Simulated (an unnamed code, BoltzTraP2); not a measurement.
# Band extrema and thermoelectric coefficients of CuCl, part 2 of 3

How do electrons and holes move in CuCl? Find the band edges, their curvature and the transport coefficients against doping.

unnamed code; DFT PBEsol, scalar-relativistic, plane waves, PAW.

So far, gap on the ground-state mesh (eV): step 2 (a first look on a coarse mesh) 0.335; step 3 (relaxing cell and atoms, k-mesh 12×12×6, smearing width 0.02 eV) 0.595.

## Step 4: Relaxing the structure

This relaxation starts from the cell in which the run before ended, with a plane-wave basis chosen for that cell.

Contents of input.yaml:

```yaml
crystal:
  lattice:
    - [3.7186026652, 0.0, 0.0]
    - [-1.8593013326, 3.2204043746, 0.0]
    - [0.0, 0.0, 6.1788920098]
  atoms:
    - { symbol: Cu, position: [0.3333333333, 0.6666666667, 0.0084485705] }
    - { symbol: Cu, position: [0.6666666667, 0.3333333333, 0.5084485705] }
    - { symbol: Cl, position: [0.3333333333, 0.6666666667, 0.3765514295] }
    - { symbol: Cl, position: [0.6666666667, 0.3333333333, 0.8765514295] }
kpoints:
  mp_grid: { grid: [12, 12, 6] }
hamiltonian:
  xc: pbesol
scf:
  occupations: { method: gaussian, width: 0.02 }
output:
  forces: true
  stress: true
  eigenvalues: true
  write_density: true
  write_potential: true
  elf: true
  volumetric_format: npy
relax:
  adjacent_minimum: "off"
  f_tol: 0.005
  max_steps: 80
  cell: { stress_tol: 0.05 }
```

Started as:

```sh
$ dft run input.yaml --threads 2 --pin off --max-ram 5120MiB --backend cpu --events-out ev --progress --plain --runs-dir out
```

Numbers of over 12 decimals in the logs are rounded to 6 here.

What it wrote:

```text
[...]
Crystal: 4 atoms, lattice volume = 73.995 Å³
Basis set: ecut = 420 eV, 1425 PW (Γ), exchange–correlation on 50×50×90 points (8 copies of the dense FFT grid, shifted against one another)
Bands: 32, of which v1, the nominal top of the filled ones, is band 26 counted from 1 (25 counted from 0)
Symmetry: 12 space group operations
[...]
k-points: 76 of 864 (time reversal used)
[...]
--- Relaxed structure (1 steps of the walk, 1 accepted, 1 SCFs on fresh bases) ---
[...]
cell:  # Å, volume = 73.9947 Å³
    - [3.718603, 0.0, 0.0]
    - [-1.859301, 3.220404, 0.0]
    - [0.0, 0.0, 6.1788920098]
  atoms:
    - { symbol: Cu, position: [0.333333, 0.666667, 0.0084485705] }
    - { symbol: Cu, position: [0.666667, 0.333333, 0.5084485705] }
    - { symbol: Cl, position: [0.333333, 0.666667, 0.3765514295] }
    - { symbol: Cl, position: [0.666667, 0.333333, 0.876551] }
[key lines of the parts left out:]
SCF converged after 6 iterations
Free energy (F): -15300.628642 eV
Fermi energy:    8.462283 eV
P = ⅓ Tr σ = -0.0096 GPa (-0.096 kbar)
```

Run time: 8.8 s. Hardware: 2 threads of Intel Xeon 6975P-C (Granite Rapids), shared host; peak memory 0.5 GiB.

Little changed from the start: no atom moved by 0.005 Å and no cell edge by 0.1 %.

Numbers from this step:

```yaml
pressure: -0.009628 GPa
```

## Step 5: Tighter thresholds

The runs that follow take small differences, which need a base closer to rest than an ordinary relaxation gives.

input.yaml, the sections that differ from step 4:

```yaml
scf:
  occupations: { method: fixed }
output:
  forces: true
  stress: true
  eigenvalues: true
relax:
  adjacent_minimum: "off"
  f_tol: 0.001
  max_steps: 60
  cell: { stress_tol: 0.01 }
# crystal, kpoints, hamiltonian: as in step 4
```

What it wrote:

```text
[...]
Crystal: 4 atoms, lattice volume = 73.995 Å³
Basis set: ecut = 420 eV, 1425 PW (Γ), exchange–correlation on 50×50×90 points (8 copies of the dense FFT grid, shifted against one another)
Bands: 32, of which v1, the nominal top of the filled ones, is band 26 counted from 1 (25 counted from 0)
Symmetry: 12 space group operations
[...]
k-points: 76 of 864 (time reversal used)
[...]
--- Relaxed structure (5 steps of the walk, 5 accepted, 1 SCFs on fresh bases) ---
[...]
cell:  # Å, volume = 73.9751 Å³
    - [3.716489, 0.0, 0]
    - [-1.858244, 3.218574, 0]
    - [0, 0, 6.184281]
  atoms:
    - { symbol: Cu, position: [0.333333, 0.666667, 0.00874314] }
    - { symbol: Cu, position: [0.666667, 0.333333, 0.508743] }
    - { symbol: Cl, position: [0.333333, 0.666667, 0.376257] }
    - { symbol: Cl, position: [0.666667, 0.333333, 0.876257] }
[key lines of the parts left out:]
SCF converged after 6 iterations
Free energy (F): -15300.628661 eV
Fermi energy:    8.166428 eV
P = ⅓ Tr σ = -0.0001 GPa (-0.001 kbar)
```

Elapsed: 22 s, on 2 threads; peak memory 0.49 GiB.

Little changed from the start: no atom moved by 0.005 Å and no cell edge by 0.1 %.

Numbers from this step:

```yaml
free_energy: -15300.6287 eV
pressure: -6.24e-5 GPa
volume_per_atom: 18.49 Å³
gap_on_the_ground_state_mesh: 0.5966 eV
direct_gap_on_the_ground_state_mesh: 0.5966 eV
```

## Step 6: Bands over the whole zone

Transport needs the bands over the whole zone. They are solved at fixed density on 18×18×10 points, with empty bands.

Contents of input.yaml:

```yaml
crystal:
  lattice:
    - [3.7164885804, 0.0, 0.0]
    - [-1.8582442902, 3.2185735235, 0.0]
    - [0.0, 0.0, 6.1842805931]
  atoms:
    - { symbol: Cu, position: [0.3333333333, 0.6666666667, 0.0087431436] }
    - { symbol: Cu, position: [0.6666666667, 0.3333333333, 0.5087431436] }
    - { symbol: Cl, position: [0.3333333333, 0.6666666667, 0.3762568564] }
    - { symbol: Cl, position: [0.6666666667, 0.3333333333, 0.8762568564] }
kpoints:
  mp_grid: { grid: [12, 12, 6] }
  band_path:
    path:
      - [[0.0, 0.0, 0.0], [0.5, 0.0, 0.0], [0.33333333, 0.33333333, 0.0], [0.0, 0.0, 0.0], [0.0, 0.0, 0.5], [0.5, 0.0, 0.5], [0.33333333, 0.33333333, 0.5], [0.0, 0.0, 0.5]]
      - [[0.5, 0.0, 0.5], [0.5, 0.0, 0.0]]
      - [[0.33333333, 0.33333333, 0.5], [0.33333333, 0.33333333, 0.0]]
    npoints: 8
hamiltonian:
  xc: pbesol
scf:
  occupations: { method: gaussian, width: 0.01 }
  n_extra_bands: 10
output:
  eigenvalues: true
  boltztrap: { nscf_kmesh: [18, 18, 10] }
checkpoint:
  read: start.run
  write: ck
  compress: false
  write_wavefunctions: false
  write_every: 100000
```

What it wrote:

```text
Warning: checkpoint.read: basis.xc_grid differs: saved 2, current 1 (points along each axis for each point of the dense box; where the key is left out runs that use forces, runs that use the stress, dielectric runs by a finite field, finite-displacement phonons, runs of phonons.displacement_patterns under a GGA or a meta-GGA, phonons by method: dfpt, dielectric runs by the response, runs on support functions, runs on [...]
[...]
Crystal: 4 atoms, lattice volume = 73.975 Å³
Basis set: ecut = 420 eV, 1425 PW (Γ)
Bands: 36, of which v1, the nominal top of the filled ones, is band 26 counted from 1 (25 counted from 0)
Symmetry: 12 space group operations
[...]
k-points: 76 of 864 (time reversal used)
[...]
SCF iter   3: F=-15300.628664 eV  HF=-15300.628664 eV  |F-HF|=1.82e-12  |Δ(HF+E_count)|=  2.73e-11  Δρ=1.27e-7  dr2=1.09e-11  ethr=1.00e-12  ⟨swp⟩=1.0  Hψ=5776  notcnv=0
SCF 1 converged in 3 iterations: F = -15300.628664 eV  dr2 = 1.09e-11
[...]
NSCF: frozen V_eff on 75 k-points
[...]
SCF converged after 3 iterations
Free energy (F): -15300.628664 eV
[...]
Internal energy: -15300.628664 eV  (E = F + TS)
E sigma→0 (E₀):  -15300.628664 eV
Fermi energy:    8.464778 eV
[...]
--- Band table (eV; the first three rows and the last of 76) ---
  k-point 0: bands = [... 22 lower, 7.4736, 8.1036, 8.1664, 8.1664, 8.7630, 11.0557, 14.7170, 14.8238, ... 6 higher]
  k-point 1: bands = [... 22 lower, 7.5112, 7.8521, 8.1132, 8.1132, 9.1755, 11.0308, 14.5031, 14.8458, ... 6 higher]
  k-point 2: bands = [... 22 lower, 7.6223, 7.6223, 7.9720, 7.9720, 9.8950, 10.9073, 14.1266, 14.3752, ... 6 higher]
  k-point 75: bands = [... 22 lower, 6.8317, 6.8317, 7.2272, 7.2272, 12.6103, 12.6103, 13.6706, 13.6706, ... 6 higher]
```

Wall time 12 s (2 threads); peak memory 0.57 GiB.

Electronic bands along the path, in eV, zero at the Fermi level of the run; v1 is the highest filled band, c1 the lowest empty one:

| point | v4 | v3 | v2 | v1 | c1 | c2 | c3 | c4 |
| --- | --- | --- | --- | --- | --- | --- | --- | --- |
| Γ | -0.99 | -0.36 | -0.30 | -0.30 | 0.30 | 2.59 | 6.25 | 6.36 |
| halfway | -1.32 | -1.03 | -0.66 | -0.56 | 2.03 | 3.85 | 4.84 | 5.94 |
| M | -1.66 | -1.61 | -1.06 | -0.89 | 3.18 | 3.67 | 4.28 | 5.73 |
| halfway | -1.59 | -1.49 | -1.24 | -0.98 | 3.75 | 4.16 | 4.47 | 5.73 |
| K | -1.54 | -1.39 | -1.32 | -1.32 | 3.79 | 4.73 | 4.73 | 6.30 |
| halfway | -1.48 | -1.16 | -0.72 | -0.67 | 2.51 | 4.30 | 5.09 | 5.11 |
| Γ | -0.99 | -0.36 | -0.30 | -0.30 | 0.30 | 2.59 | 6.25 | 6.36 |
| halfway | -0.91 | -0.79 | -0.41 | -0.41 | 1.06 | 2.52 | 5.84 | 6.19 |
| A | -0.68 | -0.68 | -0.68 | -0.68 | 2.08 | 2.08 | 5.56 | 5.56 |
| halfway | -1.19 | -1.19 | -0.95 | -0.95 | 3.11 | 3.11 | 5.01 | 5.01 |
| L | -1.34 | -1.34 | -1.27 | -1.27 | 2.94 | 2.94 | 5.09 | 5.09 |
| halfway | -1.51 | -1.51 | -1.22 | -1.22 | 3.53 | 3.53 | 5.37 | 5.37 |
| H | -1.63 | -1.63 | -1.24 | -1.24 | 4.15 | 4.15 | 5.21 | 5.21 |
| halfway | -1.30 | -1.30 | -1.02 | -1.02 | 3.44 | 3.44 | 5.04 | 5.04 |
| A | -0.68 | -0.68 | -0.68 | -0.68 | 2.08 | 2.08 | 5.56 | 5.56 |
| jump to L | -1.34 | -1.34 | -1.27 | -1.27 | 2.94 | 2.94 | 5.09 | 5.09 |
| halfway | -1.57 | -1.53 | -1.11 | -1.01 | 2.78 | 3.56 | 4.97 | 5.11 |
| M | -1.66 | -1.61 | -1.06 | -0.89 | 3.18 | 3.67 | 4.28 | 5.73 |
| jump to H | -1.63 | -1.63 | -1.24 | -1.24 | 4.15 | 4.15 | 5.21 | 5.21 |
| halfway | -1.60 | -1.47 | -1.28 | -1.28 | 4.22 | 4.46 | 4.46 | 6.05 |
| K | -1.54 | -1.39 | -1.32 | -1.32 | 3.79 | 4.73 | 4.73 | 6.30 |

On this path the gap is direct, 0.60 eV, with the valence top at Γ and the conduction bottom at Γ.

## Step 7: Curvature at the band edges

Central differences along 13 directions give the curvature at each extremum. Two step lengths are used, which the caption names.

input.yaml, the sections that differ from step 6:

```yaml
kpoints:
  mp_grid: { grid: [12, 12, 6] }
output:
  eigenvalues: true
  eigenstates:
    kpoints:
      - [0.0, 0.0, 0.0]
      - [0.00473198, -0.00236599, 0.0]
      - [0.0, 0.004098015, 0.0]
      - [0.0, 0.0, 0.007874071]
      - [0.003346015, 0.001224727, 0.0]
      - [0.003346015, -0.004570742, 0.0]
      - [0.003346015, -0.001673008, 0.005567809]
      - [0.003346015, -0.001673008, -0.005567809]
      [... 98 more points cut here ...]
# crystal, hamiltonian, scf, checkpoint: as in step 6
```

What it wrote:

```text
[...]
Crystal: 4 atoms, lattice volume = 73.975 Å³
Basis set: ecut = 420 eV, 1425 PW (Γ)
Bands: 36, of which v1, the nominal top of the filled ones, is band 26 counted from 1 (25 counted from 0)
Symmetry: 12 space group operations
[...]
k-points: 76 of 864 (time reversal used)
[...]
SCF iter   3: F=-15300.628664 eV  HF=-15300.628664 eV  |F-HF|=1.82e-12  |Δ(HF+E_count)|=  2.73e-11  Δρ=1.27e-7  dr2=1.09e-11  ethr=1.00e-12  ⟨swp⟩=1.0  Hψ=5776  notcnv=0
SCF 1 converged in 3 iterations: F = -15300.628664 eV  dr2 = 1.09e-11
[...]
SCF converged after 3 iterations
Free energy (F): -15300.628664 eV
[...]
Internal energy: -15300.628664 eV  (E = F + TS)
E sigma→0 (E₀):  -15300.628664 eV
Fermi energy:    8.464778 eV
[...]
--- Band table (eV; the first three rows and the last of 76) ---
  k-point 0: bands = [... 22 lower, 7.4736, 8.1036, 8.1664, 8.1664, 8.7630, 11.0557, 14.7170, 14.8238, ... 6 higher]
  k-point 1: bands = [... 22 lower, 7.5112, 7.8521, 8.1132, 8.1132, 9.1755, 11.0308, 14.5031, 14.8458, ... 6 higher]
  k-point 2: bands = [... 22 lower, 7.6223, 7.6223, 7.9720, 7.9720, 9.8950, 10.9073, 14.1266, 14.3752, ... 6 higher]
  k-point 75: bands = [... 22 lower, 6.8317, 6.8317, 7.2272, 7.2272, 12.6103, 12.6103, 13.6706, 13.6706, ... 6 higher]
```

Wall time 7.6 s (2 threads); peak memory 0.47 GiB; 15 s of CPU time.

Numbers from this step:

```
gap                             : 0.5966 eV
least direct gap at the extrema : 0.5966 eV
```

Principal masses from central differences at 0.008 and 0.03 1/Å; none where several bands meet, where no mass tensor could be fitted or where the gap at the point is too small for a parabola. Band extrema:

| band | point | k1 | k2 | k3 | valleys in the zone | degeneracy | E - E_VBM (eV) | direct gap there (eV) | m1 (m_e) | m2 (m_e) | m3 (m_e) | DOS mass of one valley (m_e) | conductivity mass (m_e) | non-parabolicity (1/eV) |
| --- | --- | --- | --- | --- | --- | --- | --- | --- | --- | --- | --- | --- | --- | --- |
| conduction | Γ | 0 | 0 | 0 | 1 | 1 | 0.5966 | 0.5966 | 0.19 | 0.22 | 0.22 | 0.209 | 0.209 | - |
| valence | Γ | 0 | 0 | 0 | 1 | 2 | 0 | 0.5966 | - | - | - | - | - | - |

Cartesian directions of the cell. Directional masses, by row:

| band | point | branch from the edge | offset from the edge (eV) | m along 100 (m_e) | m along 010 (m_e) | m along 001 (m_e) | m along 110 (m_e) | m along 101 (m_e) | m along 011 (m_e) | m along 111 (m_e) |
| --- | --- | --- | --- | --- | --- | --- | --- | --- | --- | --- |
| conduction | Γ | 1 | 0 | 0.22 | 0.22 | 0.19 | 0.219 | 0.204 | 0.204 | 0.209 |
| valence | Γ | 1 | 0 | 3.16 | 3.17 | 1.99 | 3.17 | 2.44 | 2.44 | 2.65 |
| valence | Γ | 2 | 0 | 0.328 | 0.328 | 1.99 | 0.328 | 0.565 | 0.565 | 0.455 |
| valence | Γ | 3 | 0.0628 | 3.59 | 3.59 | 0.27 | 3.59 | 0.5 | 0.5 | 0.683 |

The band alignment (eV, zero at the valence-band maximum):

|  | energy (eV) |
| --- | --- |
| conduction Γ | 0.60 |
| valence Γ | 0.00 |
| valence Γ | 0.00 |
| valence Γ | -0.06 |

The refined gap is 0.597 eV, within a few meV of the value on the ground-state mesh.

(Continued in part 3 of 3.)

[Launcher and loader lines and one remark on files are left out of these logs.]

[Logs are printed without paths, hosts, clocks, repeated set-up lines and the standing remarks that a program may print on its own settings, such as how far it seeks lower states.]

[Hosts, paths, dates, database ids (printed as entryN), source tags and the programs' standing remarks are cut or masked in the printed files.]
